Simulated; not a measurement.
# SiO2 (P3_121): Li_Si, q = −2, part 2 of 2

One charge state (−2) of a substitutional impurity in SiO2 (P3_121), run in a cell of 72 host atoms with 1 Si taken out and 1 Li put in.

Plane-wave PAW DFT, r2SCAN; relaxation and single points of a defect supercell at fixed charge in a uniform background.

So far: Set-up; Geometry, r2SCAN.

## Step 3: Single point

Level of this step: plane-wave PAW DFT, r2SCAN; single point of a charged defect supercell on the structure relaxed with r2SCAN; PAW set soft_1.

Defect states can disperse in a cell of this size, so the energy is taken again at a 2×2×2 shifted mesh, on the relaxed structure. This run also reports how far each state near the gap is spread, and the spin density at the nuclei.

The sampling is now a 2×2×2 shifted mesh.

qm2_M1.point/input.yaml reads:

```yaml
crystal:
  checkpoint: "../qm2_M1.relax.run"
  host: checkpoint
total_charge: -2
basis:
  ecutwfc: 500
  xc_grid: 2
hamiltonian:
  xc: r2scan
  pseudopotentials: { kind: paw, paw: { folder: soft_1 } }
kpoints:
  mp_grid: { grid: [2, 2, 2], shift: [0.5, 0.5, 0.5] }
magnetization:
  spin_polarized: true
  initial_magnetization: 1
  spin_locking: { lock_magnetization: hard }
scf:
  occupations: { method: fermi_dirac, width: 0.01 }
  max_iter: 100
output:
  forces: true
  eigenvalues: true
  charged_corrections:
    epsilon: [2.49, 2.49, 2.52]
    static_epsilon: [4.64, 4.64, 4.86]
    defect_position: [0.265514, 0.265514, 0.5]
  eigenstates: { localisation: true }
  populations: true
  efg: {}
checkpoint:
  read: "../qm2_M1.relax.run"
  write: "../qm2_M1.point.run"
  compress: false
  write_wavefunctions: false
  write_every: 100000
```

Run with:

```sh
$ dft run input.yaml --threads 4 --pin off --max-ram 15073MiB --backend cpu --events-out ev --progress --plain --runs-dir out
```

Numbers of over 12 decimals in the logs are rounded to 6 here.

What it wrote:

```text
[...]
crystal.checkpoint: the structure is that of <dir>, a `relax` run, at its step 8: its result, under r2scan at a charge of -2 e; 72 atoms read, 0 with a starting moment; crystal.structure_sha256 for this input is
[...]
Crystal: 72 atoms, lattice volume = 908.797 Å³
Basis set: ecut = 500 eV, 23025 PW (Γ), exchange–correlation on 144×144×160 points (8 copies of the dense FFT grid, shifted against one another)
Bands: 265, of which v1, the nominal top of the filled ones, is band 193 counted from 1 (192 counted from 0)
Symmetry: 1 space group operations
[...]
k-points: 4 of 8 (time reversal used)
[...]
Stability of the state it starts from, as read at its close in the collinear treatment: not read, because the mixer in use, unlike msr1, does not test its closes by its own steps (another_mixer); its run was given moments
Starting moments: Σ|m| = 1 μB on 72 of 72 sites; this step starts from the density that it was given
[...]
SCF iter  11: F=-42270.720135 eV  HF=-42270.720135 eV  |F-HF|=3.46e-9  |Δ(HF+E_count)|=   1.00e-9  Δρ=6.06e-7 (↑2.46e-7 ↓6.06e-7)  dr2=6.54e-9  dr2_τ=8.15e-11  dr2_m=5.46e-10  M=1.000 μB ∫|m|=1.131 μB  ethr=3.23e-12  ⟨swp⟩=2.5  Hψ=3353  notcnv=0
SCF 1 converged in 11 iterations: F = -42270.720135 eV  dr2 = 6.54e-9
[...]
this state was not tested for a lower state beside it, because the mixer in use, unlike msr1, does not test its closes by its own steps (another_mixer; see scf.mixing.algorithm and scf.lower_state_search)
SCF converged after 11 iterations
Magnetization: 1.0000 μB (193.0000 up, 192.0000 down)
Absolute magnetization: 1.1313 μB (∫|ρ↑−ρ↓|, with the PAW one-centre terms)
[...]
Per-site moments (μB) at R_I (Å): [(-6.959434254013558e-6, 0.664396), (-0.000793689, 0.647304), (-2.1323486605528e-5, 0.660735), [... 69 left out ...]
Free energy (F): -42270.720135 eV
[...]
Internal energy: -42270.720132 eV  (E = F + TS)
E sigma→0 (E₀):  -42270.720134 eV
Entropy (-TS):   -0.000003 eV (-0.000 meV/atom)
Fermi energy:    3.584376 (↑ 5.929522, ↓ 3.584376) eV
[...]
--- Forces (eV/Å), atoms counted from 1 ---
  atom   1  Si     0.00277617     0.00068039     0.00198655
  atom   2  Si    -0.02067974     0.00051563    -0.00969771
  [... 1 atom left out ...]
  atom   4  O      0.01391670    -0.01051658     0.00400392
  [... 4 atoms left out ...]
  atom   9  O     -0.00065130     0.00407209    -0.00411305
  atom  10  Li     0.00649138     0.00690350     0.00118723
  [... 1 atom left out ...]
  atom  12  Si     0.01217496    -0.01804547     0.01105176
  [... 1 atom left out ...]
  atom  14  O      0.00055179     0.00634410     0.01124417
  [... 1 atom left out ...]
  atom  16  O     -0.01683909     0.00698437    -0.00612883
  [... 13 atoms left out ...]
  atom  30  Si     0.01198111    -0.01148649    -0.01160448
  [... 7 atoms left out ...]
  atom  38  Si    -0.01376991    -0.00181408     0.00373194
  [... 6 atoms left out ...]
  atom  45  O     -0.00577432     0.00087725     0.00326152
  [... 27 atoms left out ...]
  max |Σ_I F_I| component: 1.15e-3 eV/Å
--- PAW observables at the nuclei: V_zz in 10²¹ V/m², potentials from the cell's mean, atoms counted from 1 ---
  [... 2 lines on atoms farther from the defect left out ...]
  atom   2  Si V_zz =    -4.782423   η = 0.1174   by run symmetry: allowed
            electrostatic potential = -1354.834206 V   contact ρ = 12846.255068 e/Å³   contact ρ_s (e/Å³): all electrons -0.129539, valence -0.125834
  [... 2 lines on atoms farther from the defect left out ...]
  atom   4  O  V_zz =    -6.876704   η = 0.6197   by run symmetry: allowed
[...]
atom   9  O  V_zz =    -5.238456   η = 0.3529   by run symmetry: allowed
[...]
atom  10  Li V_zz =    +0.042209   η = 0.6510   by run symmetry: allowed
[...]
atom  12  Si V_zz =    -4.780306   η = 0.1171   by run symmetry: allowed
[...]
atom  14  O  V_zz =    -5.251906   η = 0.3540   by run symmetry: allowed
[...]
atom  16  O  V_zz =    -6.878421   η = 0.6215   by run symmetry: allowed
[...]
atom  30  Si V_zz =    -4.872808   η = 0.2405   by run symmetry: allowed
[...]
atom  38  Si V_zz =    -4.878483   η = 0.2378   by run symmetry: allowed
[...]
atom  45  O  V_zz =    +9.116714   η = 0.1185   by run symmetry: allowed
[...]
F Makov-Payne    = n/a  (the rows are of the electrons' constant alone; dft place-levels tells what screens the charge)
[...]
--- Band table (eV; the first three rows and the last of 8) ---
[...]
[... further k-points left out ...]
--- Löwdin populations: 72 sites ---
  site symbol       q [e]    m [muB]
     0     Si      2.2094    -0.0001
     1     Si      2.2730    -0.0094
  [... 1 atom left out ...]
     3      O      6.8039     0.2735
  [... 4 atoms left out ...]
     8      O      6.8369     0.2108
     9     Li      2.2272    -0.0038
  [... 1 atom left out ...]
    11     Si      2.2730    -0.0094
  [... 1 atom left out ...]
    13      O      6.8368     0.2110
  [... 1 atom left out ...]
    15      O      6.8037     0.2739
  [... 13 atoms left out ...]
    29     Si      2.2825    -0.0083
  [... 7 atoms left out ...]
    37     Si      2.2825    -0.0083
  [... 6 atoms left out ...]
    44      O      6.7960     0.0032
  [... 27 atoms left out ...]
  spilling = 0.013520 (of n_electrons = 385.000000)
```

Run time: 5.1 min. Hardware: 4 threads of Arm Neoverse V1, shared host; peak memory 6.3 GiB; 20 min of CPU time.

In the SCF lines HF is the Harris–Foulkes energy and dr2 the Hartree energy of the density residual, in eV; the loop may stop once dr2 is under the threshold and the program's other checks hold. Hψ counts applications of the Hamiltonian.

Under r2SCAN at a 2×2×2 shifted mesh the largest force component on this structure is 0.02 eV/Å.

States next to the filling edge at the first k-point, on the run's own zero (eigenstates.tsv). The participation number counts the atoms that a state is spread over, of 72; bands count from 0.

| spin | band | energy (eV) | occupation | participation | largest share on | share |
| --- | --- | --- | --- | --- | --- | --- |
| down | 186 | 2.815 | 1.00 | 5.3 | O4 | 0.30 |
| down | 187 | 2.982 | 1.00 | 6.4 | O14 | 0.20 |
| down | 188 | 3.042 | 1.00 | 4.3 | O9 | 0.33 |
| down | 189 | 3.324 | 1.00 | 5.6 | O16 | 0.25 |
| down | 190 | 3.445 | 1.00 | 3.6 | O14 | 0.38 |
| down | 191 | 3.470 | 1.00 | 6.0 | O16 | 0.22 |
| down | 192 | 3.698 | 0.00 | 5.6 | O16 | 0.24 |
| down | 193 | 9.219 | 0.00 | 60.9 | O61 | 0.03 |
| down | 194 | 9.926 | 0.00 | 53.3 | O49 | 0.04 |
| down | 195 | 9.973 | 0.00 | 47.7 | O5 | 0.05 |
| down | 196 | 10.178 | 0.00 | 54.7 | O67 | 0.04 |
| up | 187 | 2.558 | 1.00 | 6.2 | O4 | 0.26 |
| up | 188 | 2.764 | 1.00 | 6.2 | O16 | 0.25 |
| up | 189 | 2.780 | 1.00 | 4.6 | O9 | 0.33 |
| up | 190 | 2.869 | 1.00 | 4.6 | O14 | 0.32 |
| up | 191 | 3.019 | 1.00 | 5.6 | O14 | 0.26 |
| up | 192 | 3.059 | 1.00 | 4.8 | O9 | 0.31 |
| up | 193 | 9.212 | 0.00 | 61.1 | O61 | 0.03 |
| up | 194 | 9.919 | 0.00 | 53.7 | O49 | 0.04 |
| up | 195 | 9.964 | 0.00 | 48.4 | O5 | 0.04 |
| up | 196 | 10.171 | 0.00 | 54.7 | O67 | 0.04 |
| up | 197 | 10.666 | 0.00 | 53.0 | O27 | 0.04 |

Under r2SCAN at the first k-point of a 2×2×2 shifted mesh, the highest filled state is spin down, spread over 6 of 72 atoms, and the lowest empty one, 0.23 eV above it, is spin down, spread over 6 of 72 atoms.

Löwdin populations of the atoms near the centre, and their excess over far atoms of the same element, which can also hold differences between inequivalent host sites (the log counts sites from 0):

| atom | distance from the centre (Å) | electrons | excess |
| --- | --- | --- | --- |
| Li10 | 0.17 | 2.227 | - |
| O4 | 1.76 | 6.804 | 0.003 |
| O16 | 1.76 | 6.804 | 0.003 |
| O14 | 1.93 | 6.837 | 0.036 |
| O9 | 1.94 | 6.837 | 0.036 |
| Si2 | 2.96 | 2.273 | 0.060 |
| Si12 | 2.97 | 2.273 | 0.060 |
| Si30 | 3.11 | 2.282 | 0.070 |

The largest moments in the atoms' spheres: O16 0.19, O4 0.19, O14 0.14, O9 0.14, O17 0.01, O6 0.01 μB.

Contact couplings A = (2/3) μ0 ge μB gN μN ρs / (2S h), for each element's most abundant magnetic isotope:

| atom | isotope | distance from the centre (Å) | contact spin density (e/Å³) | A (MHz) |
| --- | --- | --- | --- | --- |
| O4 | 17O | 1.76 | 0.221 | -19.8 |
| O16 | 17O | 1.76 | 0.221 | -19.8 |
| Si12 | 29Si | 2.97 | -0.130 | 17.1 |
| Si2 | 29Si | 2.96 | -0.130 | 17.1 |
| O9 | 17O | 1.94 | 0.155 | -13.9 |
| O14 | 17O | 1.93 | 0.155 | -13.9 |
| Si30 | 29Si | 3.11 | -0.105 | 13.8 |
| Si38 | 29Si | 3.12 | -0.105 | 13.8 |
| Li10 | 7Li | 0.17 | -0.0217 | -5.6 |
| O44 | 17O | 4.23 | 0.0163 | -1.5 |

From the caveats of place-levels on the r2SCAN run of this state at a 2×2×2 shifted mesh, each cut to its opening words:

- charge −2 (1 μB): how wide its charge is, is not read beside other atoms or cores, and a band state would take no correction
- charge −2 (1 μB): its alignment with the host at atomic sites is doubtful: the mean over the far sites moves by -0.1094 eV from their farther parts to their nearer, more than [...]
- charge −2 (1 μB): its displacements don't fall off away from the defect: farther atoms stand 0.064 Å off the host's places
- charge −2 (1 μB): flagged: stability check not made

## Step 4: Summary of results

- charge: −2
- total moment: 1.00 μB, locked in the input
- energy gained in the first finished relaxation of this state as set up: 4.51 eV, from the randomly displaced start
- largest displacement from the ideal sites: 0.42 Å
- neighbours of Li10: O 1.84, O 1.84, O 1.86, O 1.86, Si 3.05, Si 3.05, Si 3.06, Si 3.06 Å
- correction by place-levels, image charge and alignment (r2SCAN): 1.93 eV
- move of Li10 off its site: 0.17 Å
- highest filled state at the first k-point: spin down, spread over 6 of 72 atoms
- lowest empty state at the first k-point: 0.23 eV above it, spin down, spread over 6 of 72 atoms
- largest moment in an atom's sphere: 0.19 μB on O16; 1 other comes within a tenth of that
- largest contact hyperfine coupling: -19.8 MHz (17O, O4)

At charge −2 the cell relaxes by 4.51 eV from its start (a figure that depends in part on that start) in its first finished relaxation; after the last one (r2SCAN) atoms stand up to 0.42 Å from the ideal sites; at the first k-point the highest filled state is spread over 6 of 72 atoms and the lowest empty one lies 0.23 eV above it. place-levels (r2SCAN) holds charge −2 at 1 μB, and puts (−1/−2) at 2.71 eV above the valence top, with a gap of 6.60 eV. The energy fell by 4.513 eV from the randomly displaced start; against the sites as typed, O9 ends farthest off, by 0.42 Å, once the mean shift is taken out. Limits: r2SCAN makes the gap too small and tends to spread out bound carriers.

[Logs are printed without paths, hosts, clocks, repeated set-up lines and the standing remarks that a program may print on its own settings, such as how far it seeks lower states.]

[Hosts, paths, dates, database ids (printed as entryN), source tags and the programs' standing remarks are cut or masked in the printed files.]

[A defect's name tells the site on which it was built; relaxed atoms can leave that site.]

[For some hosts the program warned that the k-mesh of the response run may be too coarse for force constants and the static dielectric constant; such warnings are not shown here.]
